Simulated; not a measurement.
# CaH2O2 (model structure): convergence and level of theory in optics, part 2 of 2

How far do the settings move the optical read-outs of CaH2O2 (model structure)? The structure is a model built here, which may or may not match a known phase.

DFT, PBE, plane-wave PAW, default files, scalar-relativistic, independent-particle optical response without local fields.

So far. Step 4 (Open boundary along the normal): The static polarisability stays at 0.684 Å, the least direct gap stays at 3.72 eV, the onset stays at 3.72 eV and the strongest peak stays at 10.7 eV, at 2.0 times the base run's time. Step 5 (Scissors of 1.5 eV): The static polarisability goes from 0.684 to 0.595 Å, the least direct gap goes from 3.72 to 5.22 eV, the onset goes from 3.72 to 5.22 eV and the strongest peak goes from 10.7 to 11.7 eV, at about the same cost.

### Step 7. Cutoff, 600 eV (continued)

The absorbance of the free sheet has structure finer than the step of the table below, so its rows give means over 0.5 eV, whole bins alone (the curve runs from 0 to 15 eV). Peaks (eV: height): base run 7.30: 5.85, 7.90: 5.68, 10.20: 10.7, 10.75: 10.7, 11.85: 5.37, 13.25: 4.37, 14.35: 5.81; cutoff, 600 eV 7.30: 5.84, 7.90: 5.73, 10.20: 10.7, 10.75: 10.7, 11.85: 5.45, 13.20: 4.4, 14.35: 5.80.

The runs together. Absorbance of the free sheet against photon energy; means over each step:

```
photon energy (eV)  base run (%)  cutoff, 600 eV (%)
               3.0             0                   0
               3.5        0.0753              0.0725
               4.0         0.811               0.815
               4.5         0.608               0.612
               5.0         0.749               0.733
               5.5         0.973               0.986
               6.0         0.858               0.867
               6.5          1.21                1.19
               7.0          3.17                3.17
               7.5          4.70                4.71
               8.0          4.97                4.98
               8.5          3.78                3.76
               9.0          3.43                3.41
               9.5          4.96                4.98
              10.0          7.20                7.20
              10.5          9.23                9.24
              11.0          5.49                5.48
              11.5          3.85                3.85
              12.0          3.97                3.99
              12.5          2.98                2.97
              13.0          3.24                3.23
              13.5          3.51                3.53
              14.0          4.35                4.36
              14.5          4.15                4.15
```

The static polarisability stays at 0.684 Å, the least direct gap stays at 3.72 eV, the onset stays at 3.72 eV and the strongest peak goes from 10.7 to 10.2 eV, at 1.6 times the base run's time.

### Step 8. Spin-orbit coupling

Does spin-orbit coupling matter here? It needs spinor wave functions, so it costs several times more.

This step: DFT, PBE, plane-wave PAW, default files, with spin-orbit coupling, independent-particle optical response without local fields.

File input.yaml:

```yaml
crystal:
  lattice:
    - [3.6294924128, -0.0001074754, 0.0]
    - [1.8146531353, 3.143286367, 0.0]
    - [0.0, 0.0, 19.2]
  atoms:
    - { symbol: Ca, position: [0.3333, 0.3333, 0.5] }
    - { symbol: O, position: [-3.89582e-05, -3.89582e-05, 0.5590301059] }
    - { symbol: O, position: [0.6666389582, 0.6666389582, 0.4409698941] }
    - { symbol: H, position: [0.9999637569, 0.9999637569, 0.6093774166] }
    - { symbol: H, position: [0.6666362431, 0.6666362431, 0.3906225834] }
kpoints:
  mp_grid: { grid: [8, 8, 1] }
scf:
  occupations: { method: fixed }
hamiltonian:
  xc: pbe
  pseudopotentials: { kind: paw_fr }
magnetization:
  noncollinear: true
  spin_orbit: true
output:
  optics:
    e_range: [0, 15]
    de: 0.05
    sigma: 0.05
    nscf_kmesh: { grid: [12, 12, 1] }
    bands: { spectra_wanted_up_to: 15 }
```

Command:

```bash
$ dft run input.yaml --threads 4 --pin off --max-ram 8192MiB --backend cpu --events-out ev --progress --plain --runs-dir out
```

Numbers of over 12 decimals in the logs are rounded to 6 here.

Log:

```text
[...]
Crystal: 5 atoms, lattice volume = 219.048 Å³
Basis set: ecut = 420 eV, 4205 PW (Γ)
Bands: 34, of which v1, the nominal top of the filled ones, is band 24 counted from 1 (23 counted from 0)
[...]
k-points: 21 of 64
[...]
SCF 1 converged in 11 iterations: F = -2987.901387 eV  dr2 = 2.30e-13
[...]
SCF converged after 11 iterations
Magnetization: |M| = 0.0000 μB,  M = (+0.0000, +0.0000, +0.0000) μB
[...]
Free energy (F): -2987.901387 eV
[...]
Fermi energy:    -3.008829 eV
[...]
(head of the table of spectra)
# eps_inf(xx yy zz) = 1.447972 1.447979 1.430473
# eps_inf_bands = all
# eps_inf_summed_bands(xx yy zz) = 1.408700 1.408706 1.401779
# eps_inf_completed(xx yy zz) = 1.447972 1.447979 1.430473
# k_sum = mesh_cells
# eps2_relative_error = 0.0006
# eps_inf_relative_error = 0.0051
# f_sum_n_eff(xx yy zz) = 11.671252 11.670385 13.824266 of n_electrons = 24.000000
# f_sum_n_eff_momentum_only(xx yy zz) = 11.390177 11.389619 13.565846
# n_bands = 104
# n_bands_set_by = photon_energy
# valid_up_to_ev = 19.659224
# evaluated_top_ev = 58.650000
# all_electron_strengths = true
# band_completion = completed
# lanczos_steps = 9
# wanted_up_to_ev = 15.000000
# change_inside_cells = 0.0009 (estimated)
```

It took 1.7 min on 4 threads of Intel Xeon Platinum 8375C at 2.90GHz (Ice Lake), shared host; peak memory 3.1 GiB.

This step gave:

| Quantity | Value |
| --- | --- |
| static polarisability along x | 0.6845 Å |
| onset (0.5 % absorbance, or the direct gap if higher) | 3.719 eV |
| strongest absorbance peak | 10.74 eV |
| peak absorbance | 10.72 % |
| least direct gap on the mesh | 3.703 eV |
| bands summed | 104 |
| spectra valid up to | 19.66 eV |
| electrons in the f-sum | 11.67 |

The absorbance of the free sheet has structure finer than the step of the table below, so its rows give means over 0.5 eV, whole bins alone (the curve runs from 0 to 15 eV). Peaks (eV: height): base run 7.30: 5.85, 7.90: 5.68, 10.20: 10.7, 10.75: 10.7, 11.85: 5.37, 13.25: 4.37, 14.35: 5.81; spin-orbit coupling 7.30: 5.85, 7.90: 5.70, 10.20: 10.7, 10.75: 10.6, 11.85: 5.35, 13.25: 4.36, 14.35: 5.81.

The runs together. Absorbance of the free sheet against photon energy; means over each step:

| photon energy (eV) | base run (%) | spin-orbit coupling (%) |
| --- | --- | --- |
| 3.0 | 0 | 0 |
| 3.5 | 0.0753 | 0.0764 |
| 4.0 | 0.811 | 0.810 |
| 4.5 | 0.608 | 0.608 |
| 5.0 | 0.749 | 0.749 |
| 5.5 | 0.973 | 0.973 |
| 6.0 | 0.858 | 0.858 |
| 6.5 | 1.21 | 1.21 |
| 7.0 | 3.17 | 3.17 |
| 7.5 | 4.70 | 4.70 |
| 8.0 | 4.97 | 4.97 |
| 8.5 | 3.78 | 3.78 |
| 9.0 | 3.43 | 3.43 |
| 9.5 | 4.96 | 4.96 |
| 10.0 | 7.20 | 7.20 |
| 10.5 | 9.23 | 9.22 |
| 11.0 | 5.49 | 5.50 |
| 11.5 | 3.85 | 3.85 |
| 12.0 | 3.97 | 3.97 |
| 12.5 | 2.98 | 2.98 |
| 13.0 | 3.24 | 3.24 |
| 13.5 | 3.51 | 3.51 |
| 14.0 | 4.35 | 4.35 |
| 14.5 | 4.15 | 4.15 |

The static polarisability stays at 0.684 Å, the least direct gap goes from 3.72 to 3.70 eV, the onset stays at 3.72 eV and the strongest peak stays at 10.7 eV, at 6.9 times the base run's time.

### Step 9. Runs side by side

Missteps, static runs and runs along another axis are left out of this table.

Times are for 4 threads of Intel Xeon Platinum 8375C at 2.90GHz (Ice Lake), shared host. The runs compared:

```csv
no.,run,least direct gap on the mesh (eV),"onset (0.5 % absorbance, or the direct gap if higher) (eV)",static polarisability along x (Å),strongest absorbance peak (eV),time,memory (GiB)
1,spectrum,3.716,3.719,0.6842,10.74,15 s,1.2
2,open boundary along the normal,3.720,3.721,0.6840,10.73,30 s,1.7
3,scissors of 1.5 eV,5.216,5.216,0.5955,11.71,14 s,1.1
4,"cutoff, 600 eV",3.718,3.720,0.6843,10.22,25 s,1.5
5,spin-orbit coupling,3.703,3.719,0.6845,10.74,1.7 min,3.1
```

### Step 10. Results

```json
{
 "static polarisability along x": "0.684 Å",
 "onset (0.5 % absorbance, or the direct gap if higher)": "3.72 eV",
 "strongest absorbance peak": "10.7 eV",
 "peak absorbance": "10.7 %"
}
```

The static polarisability, missteps apart, moves most in “scissors of 1.5 eV” (-13 %). It changes by under 1 % in “spin-orbit coupling”, “open boundary along the normal” and “cutoff, 600 eV”. In the base run the highest peak of the absorbance is 10.7 % of normally incident light, at 10.74 eV (E ∥ x, up to 15 eV). Across the runs of step 9 the least direct gap on the mesh runs from 3.70 eV (spin-orbit coupling) to 5.22 eV (scissors of 1.5 eV), while the wall time spans a factor of 7.3. Excitons and phonon-assisted transitions are missing, and so are local fields; PBE gaps are as a rule too small, which pulls the onset down and the polarisability up. In the base run ε includes the program's bounded estimate of what the bands above those summed add. In the base run the cell is 19.2 Å high, and the in-plane polarisability is (ε − 1) times that height over 4π; a run in another cell uses its own height.

[Logs are printed without paths, hosts, clocks, repeated set-up lines and the standing remarks that a program may print on its own settings, such as how far it seeks lower states.]

[Hosts, paths, dates, database ids (printed as entryN), source tags and the programs' standing remarks are cut or masked in the printed files.]
